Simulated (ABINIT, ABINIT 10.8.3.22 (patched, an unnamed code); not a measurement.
# LaAlH6 (R-3m): G0W0 on several meshes in ABINIT

Wanted: mesh dependence and cost of G0W0 for LaAlH6 (R-3m).

Calculated with ABINIT 10.8.3.22 (patched build); PBEsol and many-body steps on it, plane waves.

### Step 1. Starting point

It takes space group R-3m (No. 166, trigonal). The conventional cell has a = 6.516 Å, b = 6.516 Å, c = 6.291 Å, α = 90.00°, β = 90.00°, γ = 120.00°. La has 12 H at 2.44 Å nearest. Al has 6 H at 1.72 Å nearest. Nearest to H lie 1 Al at 1.72 Å and 5 H at 2.29 to 2.44 Å and 2 La at 2.44 Å. Farther neighbours are not listed.

Coordinates:

```cif
data_structure
_symmetry_space_group_name_H-M 'P 1'
_symmetry_Int_Tables_number 1
_cell_length_a 4.3071
_cell_length_b 4.3071
_cell_length_c 4.3071
_cell_angle_alpha 98.302
_cell_angle_beta 98.302
_cell_angle_gamma 98.302
_cell_volume 77.11
loop_
_atom_site_label
_atom_site_type_symbol
_atom_site_fract_x
_atom_site_fract_y
_atom_site_fract_z
_atom_site_occupancy
La1 La 0.50000 0.50000 0.50000 1
Al2 Al 0.00000 0.00000 0.00000 1
H3 H 0.93995 0.29182 0.29182 1
H4 H 0.29182 0.93995 0.29182 1
H5 H 0.29182 0.29182 0.93995 1
H6 H 0.06005 0.70818 0.70818 1
H7 H 0.70818 0.06005 0.70818 1
H8 H 0.70818 0.70818 0.06005 1
```

The cell and positions are those that the Materials Project relaxed with its own functionals (PBE, PBE+U or r2SCAN), kept fixed. Spin-orbit coupling is left out unless a step names it.

### Step 2. Empty states on the mesh, 2×2×2 mesh, 147 bands

This step: ABINIT 10.8.3.22 (patched build); DFT, PBEsol, plane waves, norm-conserving pseudopotentials.

The sums over transitions need many empty states on a uniform mesh; this step solves for them.

Input file run.abi:

```
acell 3*1.0 Angstrom
rprim 
  3.258000458606 1.881007441796 2.097130288200
  -3.258000458606 1.881007441796 2.097130288200
  -0.000000000000 -3.762014883593 2.097130288200
ntypat 3
znucl 57 13 1
natom 8
typat 1 2 3 3 3 3 3 3
xred 
  0.500000000000 0.500000000000 0.500000000000
  0.000000000000 0.000000000000 0.000000000000
  0.939950120000 0.291822870000 0.291822870000
  0.291822870000 0.939950120000 0.291822870000
  0.291822870000 0.291822870000 0.939950120000
  0.060049880000 0.708177130000 0.708177130000
  0.708177130000 0.060049880000 0.708177130000
  0.708177130000 0.708177130000 0.060049880000
pp_dirpath "pseudos"
pseudos "La.upf, Al.upf, H.upf"
ecut 50
ngkpt 2 2 2
nshiftk 1
shiftk 0 0 0
kptopt 1
chksymbreak 0
iscf -2
irdden 1
istwfk *1
nband 147
nbdbuf 12
tolwfr 1e-09
nstep 60
prtvol 0
indata_prefix "in"
outdata_prefix "out"
tmpdata_prefix "tmp"
```

Command:

```
> abinit run.abi > log
```

Numbers of over 12 decimals in the logs are rounded to 6 here.

Output:

```text
.Version 10.8.3.22 of ABINIT. v10.8.2 released Aug 2026.

 Symmetries : space group R-3 m (#166); Bravais hR (rhombohedral)
[... echo of the input left out ...]
== DATASET  1 ==================================================================
-   mpi_nproc: 1, omp_nthreads: -1 (-1 if OMP is not activated)

--- !DatasetInfo
iteration_state: {dtset: 1, }
dimensions: {natom: 8, nkpt: 4, mband: 147, nsppol: 1, nspinor: 1, nspden: 1, mpw: 8790, }
cutoff_energies: {ecut:  50.0, pawecutdg:  -1.0, }
[...]
2.60892    2.60920    2.60920    2.65735    2.66928    2.66928    2.67425    2.68030
   2.68030    2.68173    2.71964    2.71964    2.75364    2.81290    2.81290    2.82698
   2.86709    2.92048    2.92682
 prteigrs : prtvol=0 or 1, do not print more k-points.

== END DATASET(S) ==============================================================
================================================================================

 -outvars: echo values of variables after computation  --------
            nband         147
             nkpt           4
          spgroup         166
 [... the other variables as echoed above ...]

 Calculation completed.
```

The job ended after 2.9 min (1 MPI rank of Arm Neoverse V1, shared host; peak memory 0.16 GiB).

Numbers from this step:

* gap: 2.302 eV
* k of the valence top: 0.5, 0, 0
* k of the conduction bottom: 0, 0, 0
* least direct gap: 3.039 eV
* k points computed: 4
* lowest point of the top converged band, above the valence top: 68.1248 eV

On this mesh the gap is 2.302 eV.

The density comes from a self-consistent run that is not shown.

### Step 3. Screening, 2×2×2 mesh, 61 bands, screening to 114.3 eV

The RPA dielectric matrix is built and inverted for each q.

This step: RPA screening on PBEsol, plane waves, norm-conserving pseudopotentials.

run.abi, as its differences from that of step 2:

```diff
@@ -26,10 +26,11 @@
 chksymbreak 0
-iscf -2
-irdden 1
 istwfk *1
-nband 147
-nbdbuf 12
-tolwfr 1e-09
-nstep 60
-prtvol 0
+occopt 1
+irdwfk 1
+optdriver 3
+nband 61
+ecuteps 4.2
+inclvkb 2
+awtr 1
+symchi 1
 indata_prefix "in"
```

Command:

```
> abinit run.abi > log
```

Output:

```text
.Version 10.8.3.22 of ABINIT. v10.8.2 released Aug 2026.

 Symmetries : space group R-3 m (#166); Bravais hR (rhombohedral)
[... echo of the input left out ...]
== DATASET  1 ==================================================================
-   mpi_nproc: 1, omp_nthreads: -1 (-1 if OMP is not activated)

--- !DatasetInfo
iteration_state: {dtset: 1, }
dimensions: {natom: 8, nkpt: 4, mband: 61, nsppol: 1, nspinor: 1, nspden: 1, mpw: 8790, }
cutoff_energies: {ecut:  50.0, pawecutdg:  -1.0, }
electrons: {nelect:   2.00000000E+01, charge:   0.00000000E+00, occopt:   1.00000000E+00, tsmear:   1.00000000E-02, }

 SCREENING: Calculation of the susceptibility and dielectric matrices

 Based on a program developped by R.W. Godby, V. Olevano, G. Onida, and L. Reining.
 Incorporated in ABINIT by V. Olevano, G.-M. Rignanese, and M. Torrent.
.Using double precision arithmetic ; gwpc =  8

[... cell and pseudopotentials left out ...]
--------------------------------------------------------------------------------

 ==== K-mesh for the wavefunctions ====
 Number of points in the irreducible wedge :     4
[... list of points left out ...]
 Together with 12 symmetry operations and time-reversal symmetry
 yields     8 points in the full Brillouin Zone.

 ==== Q-mesh for the screening function ====
 Number of points in the irreducible wedge :     4
[... list of points left out ...]
 Together with 12 symmetry operations and time-reversal symmetry
 yields     8 points in the full Brillouin Zone.

 setmesh: FFT mesh size selected  =    36x   36x   36
          total number of points  =        46656

 vcoul_init : cutoff-mode = AUXILIARY_FUNCTION
 q-points for optical limit:   1
     1)      0.000010    0.000020    0.000030

- screening: taking advantage of time-reversal symmetry
- Maximum band index for partially occupied states nbvw = 10
- Remaining bands to be divided among processors   nbcw = 51
- Number of bands treated by each node ~51

 Number of electrons calculated from density =   20.0000; Expected =   20.0000
 average of density, n =  0.038434
 r_s =    1.8382
 omega_plasma =   18.9109 [eV]

 calculating chi0 at frequencies [eV] :
  1    0.000000E+00    0.000000E+00
  2    0.000000E+00    1.891094E+01

--------------------------------------------------------------------------------
  q-point number  1        q = ( 0.000000, 0.000000, 0.000000) [r.l.u.]
--------------------------------------------------------------------------------
[... chi0 elements left out ...]
 For q-point:  0.000010 0.000020 0.000030
  dielectric constant =   8.1047
  dielectric constant without local fields =   8.9929

  Average fulfillment of the sum rule on Im[epsilon] for q-point    1 :     65.07  [%]
[... wings left out ...]
  q-point number  2        q = ( 0.500000, 0.000000, 0.000000) [r.l.u.]
--------------------------------------------------------------------------------
[... chi0 elements left out ...]
  Average fulfillment of the sum rule on Im[epsilon] for q-point    2 :     77.48  [%]

 [... 2 further q-points ...]
```

The job ended after 21 s (1 MPI rank; peak memory 0.4 GiB).

Numbers from this step:

```
ε∞ with local fields, on this mesh, along the program's q direction : 8.105
the same without local fields                                       : 8.993
plasma frequency                                                    : 18.91 eV
plane waves in the screening matrix                                 : 213
```

Local fields lower ε∞ by 10 %. On a Γ-centred mesh this coarse the value itself is usually too large, while a short band sum pulls it down.

### Step 4. 2×2×2

The self-energy is evaluated for the states that the input lists, and the levels follow from it, in one-shot runs by the linearised quasiparticle equation.

This step: G0W0 on PBEsol, plane waves, norm-conserving pseudopotentials.

run.abi, as its differences from that of step 3:

```diff
@@ -29,8 +29,19 @@
 irdwfk 1
-optdriver 3
+optdriver 4
 nband 61
+gwcalctyp 0
+ecutsigx 50
+symsigma 1
+nkptgw 3
+kptgw 
+  0.5000000000 0.0000000000 0.0000000000
+  0.0000000000 0.0000000000 0.0000000000
+  0.5000000000 0.5000000000 0.0000000000
+bdgw 
+  9 12
+  8 12
+  9 12
 ecuteps 4.2
-inclvkb 2
-awtr 1
-symchi 1
+irdscr 1
+ppmodel 1
 indata_prefix "in"
```

Command:

```
> abinit run.abi > log
```

Output:

```text
.Version 10.8.3.22 of ABINIT. v10.8.2 released Aug 2026.

 Symmetries : space group R-3 m (#166); Bravais hR (rhombohedral)
[... echo of the input left out ...]
== DATASET  1 ==================================================================
-   mpi_nproc: 1, omp_nthreads: -1 (-1 if OMP is not activated)

--- !DatasetInfo
iteration_state: {dtset: 1, }
dimensions: {natom: 8, nkpt: 4, mband: 61, nsppol: 1, nspinor: 1, nspden: 1, mpw: 8790, }
cutoff_energies: {ecut:  50.0, pawecutdg:  -1.0, }
electrons: {nelect:   2.00000000E+01, charge:   0.00000000E+00, occopt:   1.00000000E+00, tsmear:   1.00000000E-02, }

 SIGMA: Calculation of the GW corrections

 Based on a program developped by R.W. Godby, V. Olevano, G. Onida, and L. Reining.
 Incorporated in ABINIT by V. Olevano, G.-M. Rignanese, and M. Torrent.
.Using double precision arithmetic ; gwpc =  8

[... cell and pseudopotentials left out ...]
--------------------------------------------------------------------------------

 ==== K-mesh for the wavefunctions ====
 Number of points in the irreducible wedge :     4
[... list of points left out ...]
 Together with 12 symmetry operations and time-reversal symmetry
 yields     8 points in the full Brillouin Zone.

 ==== Q-mesh for screening function ====
 Number of points in the irreducible wedge :     4
[... list of points left out ...]
 Together with 12 symmetry operations and time-reversal symmetry
 yields     8 points in the full Brillouin Zone.

 vcoul_init : cutoff-mode = AUXILIARY_FUNCTION
 q-points for optical limit:   1
     1)      0.000010    0.000020    0.000030
 setmesh: FFT mesh size selected  =    54x   54x   54
          total number of points  =       157464

 Number of electrons calculated from density =   20.0000; Expected =   20.0000
 average of density, n =  0.038434
 r_s =    1.8382
 omega_plasma =   18.9109 [eV]

 === KS Band Gaps ===
  >>>> For spin  1
   Minimum direct gap =   3.0388 [eV], located at k-point      :   0.5000  0.5000  0.0000
   Fundamental gap    =   2.3022 [eV], Top of valence bands at :   0.5000  0.0000  0.0000
                                       Bottom of conduction at :   0.0000  0.0000  0.0000
 SIGMA fundamental parameters:
 PLASMON POLE MODEL  1
 number of plane-waves for SigmaX                 8773
 number of plane-waves for SigmaC and W            213
 number of plane-waves for wavefunctions          8773
 number of bands                                    61
 number of independent spin polarizations            1
 number of spinorial components                      1
 number of k-points in IBZ                           4
 number of q-points in IBZ                           4
 number of symmetry operations                      12
 number of k-points in BZ                            8
 number of q-points in BZ                            8
 number of frequencies for dSigma/dE                 9
 frequency step for dSigma/dE [eV]                0.25
 number of omega for Sigma on real axis              0
 max omega for Sigma on real axis  [eV]           0.00
 zcut for avoiding poles [eV]                     0.10

 EPSILON^-1 parameters (SCR file):
 dimension of the eps^-1 matrix on file            213
 dimension of the eps^-1 matrix used               213
 number of plane-waves for wavefunctions          8773
 number of bands                                    61
 number of q-points in IBZ                           4
 number of frequencies                               2
 number of real frequencies                          1
 number of imag frequencies                          1

 matrix elements of self-energy operator (all in [eV])

 Perturbative Calculation

--- !SelfEnergy_ee
iteration_state: {dtset: 1, }
kpoint     : [   0.500,    0.000,    0.000, ]
spin       : 1
KS_gap     :    3.078
QP_gap     :    3.977
Delta_QP_KS:    0.899
data: !SigmaeeData |
     Band     E0 <VxcDFT>   SigX SigC(E0)      Z dSigC/dE  Sig(E)    E-E0       E
        9   3.401 -12.049 -14.573   2.377   0.779  -0.284 -12.163  -0.114   3.287
       10   3.747 -12.221 -14.608   2.293   0.780  -0.281 -12.294  -0.073   3.674
       11   6.825 -10.138  -5.192  -3.917   0.802  -0.246  -9.312   0.826   7.651
       12   6.965 -14.189  -3.458  -6.690   0.739  -0.353 -11.202   2.987   9.952

--- !SelfEnergy_ee
iteration_state: {dtset: 1, }
kpoint     : [   0.000,    0.000,    0.000, ]
spin       : 1
KS_gap     :    3.975
QP_gap     :    5.322
Delta_QP_KS:    1.347
data: !SigmaeeData |
     Band     E0 <VxcDFT>   SigX SigC(E0)      Z dSigC/dE  Sig(E)    E-E0       E
        8   1.966 -11.363 -14.785   2.881   0.771  -0.297 -11.780  -0.417   1.549
        9   1.966 -11.363 -14.785   2.881   0.771  -0.297 -11.780  -0.417   1.549
[...]
--- !SelfEnergy_ee
iteration_state: {dtset: 1, }
kpoint     : [   0.500,    0.500,    0.000, ]
spin       : 1
KS_gap     :    3.039
QP_gap     :    4.197
Delta_QP_KS:    1.158
data: !SigmaeeData |
     Band     E0 <VxcDFT>   SigX SigC(E0)      Z dSigC/dE  Sig(E)    E-E0       E
[...]
10   3.090 -11.471 -14.221   2.355   0.782  -0.279 -11.780  -0.309   2.781
       11   6.128 -10.055  -5.191  -3.811   0.806  -0.240  -9.206   0.849   6.977
       12   7.011 -14.961  -3.604  -6.951   0.731  -0.368 -11.739   3.222  10.233

== END DATASET(S) ==============================================================
================================================================================

 -outvars: echo values of variables after computation  --------
           etotal      0.0000000000E+00
            nband          61
             nkpt           4
          spgroup         166
 [... the other variables as echoed above ...]

 Calculation completed.
```

Run time: 15 s. Hardware: 1 MPI rank; peak memory 0.3 GiB.

This step gave:

- G0W0 gap on the points computed: 3.303 eV
- starting gap on the mesh: 2.302 eV
- k of the valence top: 0.5, 0, 0
- k of the conduction bottom: 0.5, 0.5, 0
- Z at the valence top: 0.78
- Z at the conduction bottom: 0.806
- least direct G0W0 gap on the computed points: 3.977 eV

The gap on the mesh goes from 2.30 eV to 3.30 eV, a correction of +1.00 eV.

### Step 5. Empty states on the mesh, 4×4×4 mesh, 67 bands

This step: DFT, PBEsol, plane waves, norm-conserving pseudopotentials.

run.abi, as its differences from that of step 4:

```diff
@@ -21,3 +21,3 @@
 ecut 50
-ngkpt 2 2 2
+ngkpt 4 4 4
 nshiftk 1
@@ -26,22 +26,10 @@
 chksymbreak 0
+iscf -2
+irdden 1
 istwfk *1
-occopt 1
-irdwfk 1
-optdriver 4
-nband 61
-gwcalctyp 0
-ecutsigx 50
-symsigma 1
-nkptgw 3
-kptgw 
-  0.5000000000 0.0000000000 0.0000000000
-  0.0000000000 0.0000000000 0.0000000000
-  0.5000000000 0.5000000000 0.0000000000
-bdgw 
-  9 12
-  8 12
-  9 12
-ecuteps 4.2
-irdscr 1
-ppmodel 1
+nband 67
+nbdbuf 6
+tolwfr 1e-09
+nstep 60
+prtvol 0
 indata_prefix "in"
```

Command:

```
> abinit run.abi > log
```

Output:

```text
.Version 10.8.3.22 of ABINIT. v10.8.2 released Aug 2026.

 Symmetries : space group R-3 m (#166); Bravais hR (rhombohedral)
[... echo of the input left out ...]
== DATASET  1 ==================================================================
-   mpi_nproc: 1, omp_nthreads: -1 (-1 if OMP is not activated)

--- !DatasetInfo
iteration_state: {dtset: 1, }
dimensions: {natom: 8, nkpt: 13, mband: 67, nsppol: 1, nspinor: 1, nspden: 1, mpw: 8813, }
cutoff_energies: {ecut:  50.0, pawecutdg:  -1.0, }
[...]
1.15945    1.15945    1.17554    1.17554    1.20630    1.21835    1.26770    1.28509
   1.31254    1.31254    1.35114    1.35114    1.38802    1.38802    1.43092    1.43093
   1.45620    1.48106    1.49680
 prteigrs : prtvol=0 or 1, do not print more k-points.

== END DATASET(S) ==============================================================
================================================================================

 -outvars: echo values of variables after computation  --------
            nband          67
             nkpt          13
          spgroup         166
 [... the other variables as echoed above ...]

 Calculation completed.
```

Elapsed: 3.4 min, on 1 MPI rank; peak memory 0.19 GiB.

This step gave:

```
gap                                                           : 2.302 eV
k of the valence top                                          : 0.5, 0, 0
k of the conduction bottom                                    : 0, 0, 0
least direct gap                                              : 2.995 eV
k points computed                                             : 13
lowest point of the top converged band, above the valence top : 32.90 eV
```

On this mesh the gap is 2.302 eV.

### Step 6. Screening, 4×4×4 mesh, 61 bands, screening to 114.3 eV

This step: RPA screening on PBEsol, plane waves, norm-conserving pseudopotentials.

run.abi, as its differences from that of step 5:

```diff
@@ -26,10 +26,11 @@
 chksymbreak 0
-iscf -2
-irdden 1
 istwfk *1
-nband 67
-nbdbuf 6
-tolwfr 1e-09
-nstep 60
-prtvol 0
+occopt 1
+irdwfk 1
+optdriver 3
+nband 61
+ecuteps 4.2
+inclvkb 2
+awtr 1
+symchi 1
 indata_prefix "in"
```

Command:

```
> abinit run.abi > log
```

Output:

```text
.Version 10.8.3.22 of ABINIT. v10.8.2 released Aug 2026.

 Symmetries : space group R-3 m (#166); Bravais hR (rhombohedral)
[... echo of the input left out ...]
== DATASET  1 ==================================================================
-   mpi_nproc: 1, omp_nthreads: -1 (-1 if OMP is not activated)

--- !DatasetInfo
iteration_state: {dtset: 1, }
dimensions: {natom: 8, nkpt: 13, mband: 61, nsppol: 1, nspinor: 1, nspden: 1, mpw: 8813, }
cutoff_energies: {ecut:  50.0, pawecutdg:  -1.0, }
electrons: {nelect:   2.00000000E+01, charge:   0.00000000E+00, occopt:   1.00000000E+00, tsmear:   1.00000000E-02, }

 SCREENING: Calculation of the susceptibility and dielectric matrices

 Based on a program developped by R.W. Godby, V. Olevano, G. Onida, and L. Reining.
 Incorporated in ABINIT by V. Olevano, G.-M. Rignanese, and M. Torrent.
.Using double precision arithmetic ; gwpc =  8

[... cell and pseudopotentials left out ...]
--------------------------------------------------------------------------------

 ==== K-mesh for the wavefunctions ====
 Number of points in the irreducible wedge :    13
[... list of points left out ...]
 Together with 12 symmetry operations and time-reversal symmetry
 yields    64 points in the full Brillouin Zone.

 ==== Q-mesh for the screening function ====
 Number of points in the irreducible wedge :    13
[... list of points left out ...]
 Together with 12 symmetry operations and time-reversal symmetry
 yields    64 points in the full Brillouin Zone.

 setmesh: FFT mesh size selected  =    36x   36x   36
          total number of points  =        46656

 vcoul_init : cutoff-mode = AUXILIARY_FUNCTION
 q-points for optical limit:   1
     1)      0.000010    0.000020    0.000030

- screening: taking advantage of time-reversal symmetry
- Maximum band index for partially occupied states nbvw = 10
- Remaining bands to be divided among processors   nbcw = 51
- Number of bands treated by each node ~51

 Number of electrons calculated from density =   20.0000; Expected =   20.0000
 average of density, n =  0.038434
 r_s =    1.8382
 omega_plasma =   18.9109 [eV]

 calculating chi0 at frequencies [eV] :
  1    0.000000E+00    0.000000E+00
  2    0.000000E+00    1.891094E+01

--------------------------------------------------------------------------------
  q-point number  1        q = ( 0.000000, 0.000000, 0.000000) [r.l.u.]
--------------------------------------------------------------------------------
[... chi0 elements left out ...]
 For q-point:  0.000010 0.000020 0.000030
  dielectric constant =   6.1917
  dielectric constant without local fields =   6.8143

  Average fulfillment of the sum rule on Im[epsilon] for q-point    1 :     65.67  [%]
[... wings left out ...]
  q-point number  2        q = ( 0.250000, 0.000000, 0.000000) [r.l.u.]
--------------------------------------------------------------------------------
[... chi0 elements left out ...]
  Average fulfillment of the sum rule on Im[epsilon] for q-point    2 :     85.98  [%]

 [... 11 further q-points ...]
```

Elapsed: 3.1 min, on 1 MPI rank; peak memory 0.87 GiB.

This step gave:

* ε∞ with local fields, on this mesh, along the program's q direction: 6.192
* the same without local fields: 6.814
* plasma frequency: 18.91 eV
* plane waves in the screening matrix: 213

(Part 1 of 2 ends here.)

[Paths, hosts, dates, memory and timing lines, banners, echoed tables and standing remarks are left out of the program output.]

[Logs are printed without paths, hosts, clocks, repeated set-up lines and the standing remarks that a program may print on its own settings, such as how far it seeks lower states.]

[Runs of the session that timed out or met a known fault of the program may be left out.]

[Hosts, paths, dates, database ids (printed as entryN), source tags and the programs' standing remarks are cut or masked in the printed files.]

[G0W0 gaps are taken among the corrected bands and points alone; a level outside them can change the order at an edge.]

[Where the unnamed code stands beside ABINIT at settings called matched, ABINIT's density can come from a denser mesh and the files from another edition; pairs whose starting gaps differed by over 0.03 eV were left out, so agreement reads better than it is.]
